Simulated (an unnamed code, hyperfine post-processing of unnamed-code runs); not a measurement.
# Fermi-contact shifts in KMnF3

Wanted: contact shifts and dipolar anisotropies of 19F and 39K in paramagnetic KMnF3 at 320 K.

Main program and level: unnamed code; DFT, PBEsol+U, plane-wave PAW, default files (PAW set soft_2), collinear spin, scalar-relativistic.

## (1) Starting point

It takes space group Pm-3m (No. 221, cubic). Conventional cell: a = 4.189 Å, b = 4.189 Å, c = 4.189 Å, α = 90.00°, β = 90.00°, γ = 90.00°. Mn has 6 F at 2.09 Å nearest. K has 12 F at 2.96 Å nearest. Nearest to F lie 2 Mn at 2.09 Å and 4 K at 2.96 Å. F has 2 Mn at 2.09 Å and 4 K at 2.96 Å nearest. Farther neighbours and most contacts between anions are not listed.

The cell is an entry of the Crystallography Open Database; it need not be the form that is stable at ambient conditions. The run's cell holds 10 atoms, a multiple of the primitive cell, so that one ion can be reversed against another. The atoms were relaxed beforehand at this level of theory at fixed cell, with all moments parallel.

## (2) Saturated spin state

The hyperfine field is read from the state with all Mn moments parallel, which stands for the saturated paramagnet. A Hubbard U holds the open shell closer to the ion than the plain functional does, which changes how much spin reaches the ligands.

Input file input.yaml:

```yaml
crystal:
  lattice:
    - [8.3786, 0.0, 0.0]
    - [0.0, 4.1893, 0.0]
    - [0.0, 0.0, 4.1893]
  atoms:
    - { symbol: Mn, position: [0.0, 0.0, 0.0], spin: 5.0 }
    - { symbol: Mn, position: [0.5, 0.0, 0.0], spin: 5.0 }
    - { symbol: K, position: [0.25, 0.5, 0.5] }
    - { symbol: K, position: [0.75, 0.5, 0.5] }
    - { symbol: F, position: [0.0, 0.0, 0.5] }
    - { symbol: F, position: [0.5, 0.0, 0.5] }
    - { symbol: F, position: [0.0, 0.5, 0.0] }
    - { symbol: F, position: [0.5, 0.5, 0.0] }
    - { symbol: F, position: [0.25, 0.0, 0.0] }
    - { symbol: F, position: [0.75, 0.0, 0.0] }
magnetization:
  spin_polarized: true
kpoints:
  mp_grid: { grid: [3, 5, 5] }
scf:
  lower_state_search: "off"
  occupations: { method: fermi_dirac, width: 0.02 }
hamiltonian:
  xc: pbesol
  hubbard: [{ species: Mn, l: d, u_eff: 3.9 }]
output:
  efg:
    contact_densities: true
    quadrupole_moments_barn: { Mn: 0.33, K: 0.0603 }
  forces: false
  write_density: true
  write_potential: true
  elf: true
  volumetric_format: npy
```

Run with:

```bash
$ dft run input.yaml --threads 4 --pin off --max-ram 8192MiB --backend cpu --events-out ev --progress --plain --runs-dir out
```

Numbers of over 12 decimals in the logs are rounded to 6 here.

Output:

```text
[a pick of lines, long numbers rounded; other set-up, energy and force rows are left out]
Functional definition: PBEsol
Crystal: 10 atoms, lattice volume = 147.046 Å³
Basis set: ecut = 420 eV, 2841 PW (Γ)
Symmetry: 32 space group operations
Magnetic group: BNS 221.92 (UNI 1594), of the structure as read, at distance tolerance 5.3e-5 Å
k-points: 12 of 75
Functional: x = pbesol(κ = 0.804, μ = 0.123457), c = pbesol(β = 0.046)
SCF iter   1: F=—  HF=-15606.555979 eV  |F-HF|=—  |Δ(HF+E_count)|=         —  Δρ=3.66e-1 (↑1.52e-1 ↓3.66e-1)  dr2=3.68e2  dr2_m=1.98e1  M=6.114 μB ∫|m|=6.114 μB  β_m=0.30  ethr=3.10e-3  ⟨swp⟩=8.5  Hψ=5979  notcnv=0  defer=6
preconditioner: auto → Kerker (q_TF=auto, 2.514 Å⁻¹)  [metal: Δε(μ)=0.012 eV  Ē_g=13.054 eV  σ=0.020 eV  W_gap=0.15  n_scr=38 (ndim 8)  ℏωp=25.6 eV  f_vac=0.013  D(μ)=21.22/eV (n_scr^D=344)]
SCF iter   2: F=—  HF=-15580.720118 eV  |F-HF|=—  |Δ(HF+E_count)|=    2.58e1  Δρ=4.49e-2 (↑4.36e-2 ↓4.49e-2)  dr2=5.93e0  dr2_m=1.08e-1  M=10.000 μB ∫|m|=10.005 μB  β_m=0.30  ethr=3.10e-3  ⟨swp⟩=5.0  Hψ=4440  notcnv=0  defer=130
preconditioner: auto → Resta (q_TF=auto, 2.514 Å⁻¹)  ε∞=3.8  [insulator: Δε(μ)=1.752 eV  Ē_g=15.438 eV  σ=0.020 eV  W_gap=1.00  n_scr=38 (ndim 8)  ℏωp=25.6 eV  f_vac=0.009  D(μ)=0.00/eV (n_scr^D=0)  ε∞_Penn≈3.8]
SCF iter   3: F=—  HF=-15579.398863 eV  |F-HF|=—  |Δ(HF+E_count)|=    1.32e0  Δρ=2.68e-2 (↑2.23e-2 ↓2.68e-2)  dr2=2.13e0  dr2_m=8.66e-2  M=10.000 μB ∫|m|=10.006 μB  β_m=0.30  ethr=3.10e-3  ⟨swp⟩=3.2  Hψ=3013  notcnv=0  defer=142
SCF iter   4: F=—  HF=-15579.208426 eV  |F-HF|=—  |Δ(HF+E_count)|=   1.90e-1  Δρ=1.65e-2 (↑1.32e-2 ↓1.65e-2)  dr2=9.23e-1  dr2_m=7.15e-2  M=10.000 μB ∫|m|=10.007 μB  β_m=0.51  ethr=2.36e-3  ⟨swp⟩=2.9  Hψ=2247  notcnv=0  defer=146
SCF iter   5: F=—  HF=-15579.372095 eV  |F-HF|=—  |Δ(HF+E_count)|=   1.64e-1  Δρ=6.00e-3 (↑4.45e-3 ↓6.00e-3)  dr2=1.38e-1  dr2_m=6.78e-3  M=10.000 μB ∫|m|=10.006 μB  β_m=0.64  ethr=1.03e-3  ⟨swp⟩=3.4  Hψ=2833  notcnv=0  defer=143
SCF iter   6: F=—  HF=-15579.415733 eV  |F-HF|=—  |Δ(HF+E_count)|=   4.36e-2  Δρ=2.04e-3 (↑2.04e-3 ↓1.65e-3)  dr2=1.44e-2  dr2_m=2.41e-4  M=10.000 μB ∫|m|=10.006 μB  β_m=0.75  ethr=1.54e-4  ⟨swp⟩=3.5  Hψ=2823  notcnv=0  defer=143
SCF iter   7: F=—  HF=-15579.416832 eV  |F-HF|=—  |Δ(HF+E_count)|=   1.10e-3  Δρ=9.42e-4 (↑9.42e-4 ↓9.02e-4)  dr2=3.16e-3  dr2_m=6.87e-5  M=10.000 μB ∫|m|=10.006 μB  β_m=0.70  ethr=1.60e-5  ⟨swp⟩=3.5  Hψ=2393  notcnv=0  defer=143
SCF iter   8: F=—  HF=-15579.416718 eV  |F-HF|=—  |Δ(HF+E_count)|=   1.14e-4  Δρ=2.32e-4 (↑2.32e-4 ↓2.00e-4)  dr2=2.50e-4  dr2_m=1.66e-6  M=10.000 μB ∫|m|=10.005 μB  β_m=0.85  ethr=3.51e-6  ⟨swp⟩=2.5  Hψ=2377  notcnv=0  defer=142
SCF iter   9: F=—  HF=-15579.416963 eV  |F-HF|=—  |Δ(HF+E_count)|=   2.45e-4  Δρ=3.31e-5 (↑2.89e-5 ↓3.31e-5)  dr2=2.94e-6  dr2_m=4.89e-7  M=10.000 μB ∫|m|=10.005 μB  β_m=0.92  ethr=2.77e-7  ⟨swp⟩=2.2  Hψ=2309  notcnv=0  defer=142
SCF iter  10: F=—  HF=-15579.416983 eV  |F-HF|=—  |Δ(HF+E_count)|=   2.05e-5  Δρ=1.91e-5 (↑1.91e-5 ↓9.91e-6)  dr2=5.53e-7  dr2_m=7.00e-8  M=10.000 μB ∫|m|=10.005 μB  β_m=0.96  ethr=3.27e-9  ⟨swp⟩=2.0  Hψ=2596  notcnv=0  defer=142
SCF iter  11: F=—  HF=-15579.416984 eV  |F-HF|=—  |Δ(HF+E_count)|=   1.94e-7  Δρ=1.06e-5 (↑1.06e-5 ↓1.04e-5)  dr2=3.63e-7  dr2_m=1.22e-9  M=10.000 μB ∫|m|=10.005 μB  β_m=0.75  ethr=6.15e-10  ⟨swp⟩=2.0  Hψ=2240  notcnv=0  defer=142
SCF iter  12: F=-15579.416984 eV  HF=-15579.416984 eV  |F-HF|=4.43e-9  |Δ(HF+E_count)|=   8.08e-8  Δρ=1.65e-6 (↑1.65e-6 ↓9.39e-7)  dr2=5.15e-9  dr2_m=5.61e-10  M=10.000 μB ∫|m|=10.005 μB  ethr=1.11e-10  ⟨swp⟩=10.4  Hψ=6206  notcnv=0
SCF 1 converged in 12 iterations: F = -15579.416984 eV  dr2 = 5.15e-9
SCF converged after 12 iterations
Magnetization: 10.0000 μB (50.0000 up, 40.0000 down)
Absolute magnetization: 10.0051 μB (∫|ρ↑−ρ↓|, with the PAW one-centre terms)
Per-site moments (μB) at R_I (Å): [(4.204787, 0.864043), (4.204787, 0.864043), (0.000694265, 1.221942), (0.000694265, 1.221942), (0.054070, 0.864043), (0.054070, 0.864043), (0.054070, 0.864043), (0.054070, 0.864043), (0.054072, 0.864043), (0.054072, 0.864043)]
Free energy (F): -15579.416984 eV
Fermi energy:    7.219885 eV
--- PAW observables at the nuclei: V_zz in 10²¹ V/m², potentials from the cell's mean, atoms counted from 1 ---
  atom   1  Mn V_zz =    -0.000131   η = 0.0000   by run symmetry: allowed   C_q = -0.0010 MHz
            electrostatic potential = -3025.887733 V   contact ρ = 87570.882453 e/Å³   contact ρ_s (e/Å³): all electrons -4.522883, valence +5.560707
  atom   2  Mn V_zz =    -0.000131   η = 0.0000   by run symmetry: allowed   C_q = -0.0010 MHz
            electrostatic potential = -3025.887733 V   contact ρ = 87570.882453 e/Å³   contact ρ_s (e/Å³): all electrons -4.522883, valence +5.560707
  atom   3  K  V_zz =    +0.000110   η = 0.0000   by run symmetry: allowed   C_q = +0.0002 MHz
            electrostatic potential = -2065.253040 V   contact ρ = 34664.754895 e/Å³   contact ρ_s (e/Å³): all electrons -0.014593, valence -0.013777
  atom   4  K  V_zz =    +0.000110   η = 0.0000   by run symmetry: allowed   C_q = +0.0002 MHz
            electrostatic potential = -2065.253040 V   contact ρ = 34664.754895 e/Å³   contact ρ_s (e/Å³): all electrons -0.014593, valence -0.013777
  atom   5  F  V_zz =    +6.213891   η = 0.0001   by run symmetry: allowed
            electrostatic potential = -736.628694 V   contact ρ = 3109.138829 e/Å³   contact ρ_s (e/Å³): all electrons +0.908046, valence +1.051188
  atom   6  F  V_zz =    +6.213891   η = 0.0001   by run symmetry: allowed
            electrostatic potential = -736.628694 V   contact ρ = 3109.138829 e/Å³   contact ρ_s (e/Å³): all electrons +0.908046, valence +1.051188
  atom   7  F  V_zz =    +6.213891   η = 0.0001   by run symmetry: allowed
            electrostatic potential = -736.628694 V   contact ρ = 3109.138829 e/Å³   contact ρ_s (e/Å³): all electrons +0.908046, valence +1.051188
  atom   8  F  V_zz =    +6.213891   η = 0.0001   by run symmetry: allowed
            electrostatic potential = -736.628694 V   contact ρ = 3109.138829 e/Å³   contact ρ_s (e/Å³): all electrons +0.908046, valence +1.051188
  atom   9  F  V_zz =    +6.212972   η = 0.0000   by run symmetry: allowed
            electrostatic potential = -736.628521 V   contact ρ = 3109.138890 e/Å³   contact ρ_s (e/Å³): all electrons +0.908043, valence +1.051189
  atom  10  F  V_zz =    +6.212972   η = 0.0000   by run symmetry: allowed
            electrostatic potential = -736.628521 V   contact ρ = 3109.138890 e/Å³   contact ρ_s (e/Å³): all electrons +0.908043, valence +1.051189
--- Band table (eV; the first three rows and the last of 24) ---
  k-point 0 ↑: bands = ["-74.1871", "-74.1871", "-43.0882", "-43.0857", "-43.0857", "-43.0857", "-43.0857", "-43.0857", "-23.1437", "-23.1310", "-17.1261", "-17.0294", "-16.7557", "-16.7557", "-16.7494", "-16.7387", "-6.7016", "-6.6886", "-6.6886", "-6.6886", "-6.6630", "-6.6630", "-0.9037", "0.3893", "0.3893", "0.3893", "0.5304", "0.5304", "0.9601", "0.9601", "1.3305", "1.8687", "2.0495", "2.0495", "2.0495", "2.0830", "2.0830", "2.2102", "2.2102", "2.2102", "2.4130", "2.4130", "2.4130", "2.4285", "3.1568", "3.1568", "3.1606", "3.5635", "3.5635", "4.6745", "8.4622", "11.4584", "11.6541", "12.4267", "12.4267", "13.2710", "14.5750", "14.5750", "14.7318", "14.7318"]
  k-point 1 ↑: bands = ["-74.1871", "-74.1871", "-43.0882", "-43.0866", "-43.0865", "-43.0857", "-43.0857", "-43.0856", "-23.1393", "-23.1284", "-17.0896", "-16.9801", "-16.7544", "-16.7535", "-16.7483", "-16.7415", "-6.7171", "-6.6932", "-6.6924", "-6.6798", "-6.6798", "-6.6526", "-0.9127", "-0.1084", "-0.0468", "0.3979", "0.4160", "0.4160", "0.5700", "0.9254", "1.5249", "1.5249", "1.5280", "1.6276", "1.7107", "1.8489", "1.9851", "2.1277", "2.1278", "2.1814", "2.4184", "3.0082", "3.0182", "3.0182", "3.1585", "3.5595", "3.6031", "3.6143", "3.9292", "5.1392", "9.1222", "11.7032", "12.0503", "12.6643", "12.7031", "13.5624", "14.3216", "14.6758", "14.6758", "14.6813"]
  k-point 2 ↑: bands = ["-74.1871", "-74.1871", "-43.0882", "-43.0880", "-43.0879", "-43.0857", "-43.0857", "-43.0856", "-23.1322", "-23.1243", "-17.0371", "-16.8967", "-16.7501", "-16.7469", "-16.7459", "-16.7424", "-6.7422", "-6.7387", "-6.7004", "-6.6655", "-6.6655", "-6.6355", "-0.9863", "-0.7977", "-0.7353", "-0.0484", "0.5014", "0.5015", "0.7111", "0.8696", "1.0164", "1.0419", "1.0419", "1.3734", "1.7555", "1.7768", "1.8850", "2.0892", "2.0893", "2.4271", "2.5124", "3.1604", "3.4853", "3.4963", "3.4963", "3.5536", "3.7671", "3.7923", "4.5885", "5.9069", "10.6963", "12.2743", "12.3012", "13.0563", "13.1838", "13.8202", "13.9223", "14.5893", "14.5894", "14.8556"]
  k-point 11 ↓: bands = ["-69.1269", "-69.1269", "-38.1210", "-38.1209", "-38.1209", "-38.1209", "-38.1201", "-38.1177", "-23.1201", "-23.1168", "-16.7307", "-16.6838", "-16.6211", "-16.6159", "-16.6066", "-16.5968", "-6.7734", "-6.7700", "-6.7510", "-6.7421", "-6.7414", "-6.6732", "-0.4576", "-0.2048", "0.9636", "1.0085", "1.0100", "1.0236", "1.0252", "1.0810", "1.2324", "1.2512", "1.4896", "1.4994", "2.2243", "2.2299", "2.4923", "2.5022", "2.5760", "2.5866", "10.9735", "10.9737", "11.1308", "11.1547", "11.2068", "11.2194", "11.4835", "12.1407", "12.3721", "12.4034", "12.6040", "12.6612", "13.1517", "13.1547", "13.4029", "13.6683", "14.1983", "14.7798", "15.1371", "15.1690"]
Occupation matrices written to <dir>
```

It took 5.5 s on 4 threads of Arm Neoverse V2, shared host; peak memory 0.67 GiB.

The cell holds 10.00 μB on 2 Mn, so S = 2.50. The contact field is B = (2μ₀/3) μB ρ_s, 7.769 T for 1 e/Å³, and A_iso = γB/(2πS) sums over all ions. The valence part leaves out the polarisation of the shells that the files keep in the core (H has none; for Li and Na most or all inner electrons count as valence):

```tsv
site	atom	atoms in cell	links to Mn	field (T)	valence part (T)	A_iso (MHz)
F	5	6	bonded to 2 Mn at 2.09 Å	7.05	8.17	113
K	3	2	8 Mn through links of 90° (24)	-0.113	-0.107	-0.0902
```

Spin density in the ac plane at fractional y = 0.000, with atoms of Mn and F within 0.2 Å of it.

Values in e/Å³, 6 rows by 16 columns, each cell a mean:
```
2.9 0.6 0.0 0.0 0.0 0.0 0.2 1.8 2.9 0.6 0.0 0.0 0.0 0.0 0.2 1.8
0.1 0.0 0.0 0.0 0.0 0.0 0.0 0.1 0.1 0.0 0.0 0.0 0.0 0.0 0.0 0.1
0.1 0.0 0.0 0.0 0.0 0.0 0.0 0.0 0.1 0.0 0.0 0.0 0.0 0.0 0.0 0.0
0.0 0.0 0.0 0.0 0.0 0.0 0.0 0.0 0.0 0.0 0.0 0.0 0.0 0.0 0.0 0.0
0.3 0.1 0.0 0.0 0.0 0.0 0.1 0.2 0.3 0.1 0.0 0.0 0.0 0.0 0.1 0.2
4.8 0.8 0.0 0.0 0.1 0.0 0.3 3.0 4.8 0.8 0.0 0.0 0.1 0.0 0.3 3.0
```
Columns run along a (8.4 Å), rows up along c (4.2 Å). Atoms in or near the plane, at fractional coordinates: Mn at (0.00, 0.00), Mn at (0.50, 0.00), F at (0.00, 0.50), F at (0.50, 0.50), F at (0.25, 0.00), F at (0.75, 0.00).

## (3) Spin flips

Above the ordering point the moments are not free: their couplings set the Weiss constant, which scales every shift. Reversing one ion measures these couplings, and shows at once how much of each shift that ion sends.

Changes to input.yaml since step 2:

```diff
@@ -6,4 +6,4 @@
   atoms:
-    - { symbol: Mn, position: [0.0, 0.0, 0.0], spin: 5.0 }
-    - { symbol: Mn, position: [0.5, 0.0, 0.0], spin: 5.0 }
+    - { symbol: Mn, position: [0.0, 0.0, 0.0], spin: -4.2 }
+    - { symbol: Mn, position: [0.5, 0.0, 0.0], spin: 4.2 }
     - { symbol: K, position: [0.25, 0.5, 0.5] }
@@ -31,5 +31 @@
   forces: false
-  write_density: true
-  write_potential: true
-  elf: true
-  volumetric_format: npy
```

Output:

```text
[a pick of lines, long numbers rounded; other set-up, energy and force rows are left out]
[...]
atom   1  Mn V_zz =    -0.020650   η = 0.0000   by run symmetry: allowed   C_q = -0.1648 MHz
[...]
atom   2  Mn V_zz =    -0.020650   η = 0.0000   by run symmetry: allowed   C_q = -0.1648 MHz
[...]
atom   3  K  V_zz =    +0.005713   η = 0.0000   by run symmetry: allowed   C_q = +0.0083 MHz
[...]
atom   4  K  V_zz =    +0.005713   η = 0.0000   by run symmetry: allowed   C_q = +0.0083 MHz
[...]
atom   5  F  V_zz =    +6.262973   η = 0.0015   by run symmetry: allowed
[...]
atom   6  F  V_zz =    +6.262973   η = 0.0015   by run symmetry: allowed
[...]
atom   7  F  V_zz =    +6.262973   η = 0.0015   by run symmetry: allowed
[...]
atom   8  F  V_zz =    +6.262973   η = 0.0015   by run symmetry: allowed
[...]
atom   9  F  V_zz =    +6.267126   η = 0.0000   by run symmetry: allowed
[...]
atom  10  F  V_zz =    +6.267126   η = 0.0000   by run symmetry: allowed
[...]
Occupation matrices written to <dir>
```

It took 3.9 s on 4 threads; peak memory 0.66 GiB.

The parallel state has -15579.4170 eV at zero smearing. Each flip reverses one ion with all its periodic images. It gives an energy and, by half the change of the contact field, the share of that set of ions in each shift at 320 K (ppm; atoms of one site can get unlike shares):

```tsv
atom reversed	energy (eV)	change (meV)	F	K
Mn1	-15579.4385	-21.6	579 / 17300 / 34000	-278
```

In mean-field theory Θ = ΔE (S + 1) / (6 S k_B): Θ = -58 K. Couplings between an ion and its own images are missing, and in this cell images lie no farther than 1.2 times the shortest distance between magnetic ions, so couplings that may matter are lost and this Θ is not relied on. Θ = 0 is used for the shifts.

## (4) Other levels of theory

Spin transfer to the ligands hangs on how far the functional delocalises the open shell, so other levels show how much the fields depend on it.

Contact fields (T) with all moments parallel; times on 4 threads of Arm Neoverse V2, shared host. HSE06 ran on a 2×4×4 mesh, against 3×5×5 for the first row.

```tsv
level	moment (μB)	time	F	K
PBEsol +U Mn 3.9 eV	10.00	5.5 s	7.05	-0.113
PBEsol	10.00	4.8 s	8.41	-0.191
LDA +U Mn 5 eV	10.00	4.8 s	6.36	-0.163
HSE06	10.00	40 s	7.52	-0.257
```

## (5) Scaling to the paramagnet

The shift is δ = B · g μB (S + 1) / (3 k_B (T − Θ)) with g = 2; at 320 K and Θ = 0 K one tesla gives 4898 ppm. The anisotropy is a sum over point dipoles on the Mn ions, scaled alike; on atoms bound to Mn, spin in their own p shell adds an anisotropy that this leaves out.

```tsv
site	nucleus	δ_iso (ppm)	with the calculated Θ	reduced anisotropy (ppm)	asymmetry
F	19F	34600	29200	9290	0.00
K	39K	-555	-470	0.0	0.00
```

The reduced anisotropy is δ_zz − δ_iso, with zz the principal value farthest from δ_iso. The Weiss constant adds its own doubt: exchange couplings from semilocal functionals with a U can miss even their sign, and a Θ lower by 100 K would lower every shift by 24 %.

## (6) A run that failed

One trial run was spoilt on purpose (an unknown element).

Changes to input.yaml since step 3:

```diff
@@ -6,4 +6,4 @@
   atoms:
-    - { symbol: Mn, position: [0.0, 0.0, 0.0], spin: -4.2 }
-    - { symbol: Mn, position: [0.5, 0.0, 0.0], spin: 4.2 }
+    - { symbol: MNx, position: [0.0, 0.0, 0.0], spin: 5.0 }
+    - { symbol: Mn, position: [0.5, 0.0, 0.0], spin: 5.0 }
     - { symbol: K, position: [0.25, 0.5, 0.5] }
@@ -23,2 +23,3 @@
   occupations: { method: fermi_dirac, width: 0.02 }
+  max_iter: 80
 hamiltonian:
@@ -30,2 +31,2 @@
     quadrupole_moments_barn: { Mn: 0.33, K: 0.0603 }
-  forces: false
+  forces: true
```

Output:

```text
Error: YAML parse error: error: line 7 column 17: `MNx` is not an element symbol (H … Og, case-exact)
 --> <input>:7:17
  |
5 |     - [0.0, 0.0, 4.1893]
6 |   atoms:
7 |     - { symbol: MNx, position: [0.0, 0.0, 0.0], spin: 5.0 }
  |                 ^ `MNx` is not an element symbol (H … Og, case-exact)
8 |     - { symbol: Mn, position: [0.5, 0.0, 0.0], spin: 5.0 }
9 |     - { symbol: K, position: [0.25, 0.5, 0.5] }
  |
```

Elapsed: 0.02 s, on 4 threads; peak memory 0.02 GiB.

The program refused it. It gives no fields.

## (7) Results

```
spin of Mn                                   : 2.50
Weiss constant, mean field (rough, not used) : -58 K
19F contact shift at 320 K, Θ = 0 K          : 34600 ppm
39K contact shift at 320 K, Θ = 0 K          : -555 ppm
```

In words: At 320 K the Mn moments shift 19F on F by 34600 ppm and 39K on K by -555 ppm, scaled with a pure Curie law. No measured Weiss constant is at hand, and the one from single flips is too rough to scale with, so the shifts are given for a pure Curie law; each 30 K of Θ would move them by about 9 %. The flip reverses only 2 of the 6 nearest couplings; if all are alike and farther ones are small, Θ would be near -175 K, and at 320 K every shift would be 0.65 times the value at Θ = 0. The calculated Θ of -58 K would multiply them by 0.85. Over the levels shown that keep the moment, the field at F runs from 6.36 T (LDA +U Mn 5 eV) to 8.41 T (PBEsol). 1 further run of this session (trial settings, or flips that did not finish) is not shown. The shift of K is negative: the spin density at the nucleus is opposite to the Mn moments, the mark of spin polarisation outweighing delocalisation. All this holds only well above the ordering temperature and the strongest exchange, neither of which is computed. The orbital (chemical) shift and the pseudocontact shift from g anisotropy are not included. For anions bound to the magnetic ion the point-dipole anisotropy lacks the spin in their own p orbitals, and their lines are broad and relax fast. The dipole sum is for a spherical crystallite; bulk susceptibility, which broadens real lines, and quadrupolar couplings are left out.

[Logs are printed without paths, hosts, clocks, repeated set-up lines and the standing remarks that a program may print on its own settings, such as how far it seeks lower states.]

[Hosts, paths, dates, database ids (printed as entryN), source tags and the programs' standing remarks are cut or masked in the printed files.]
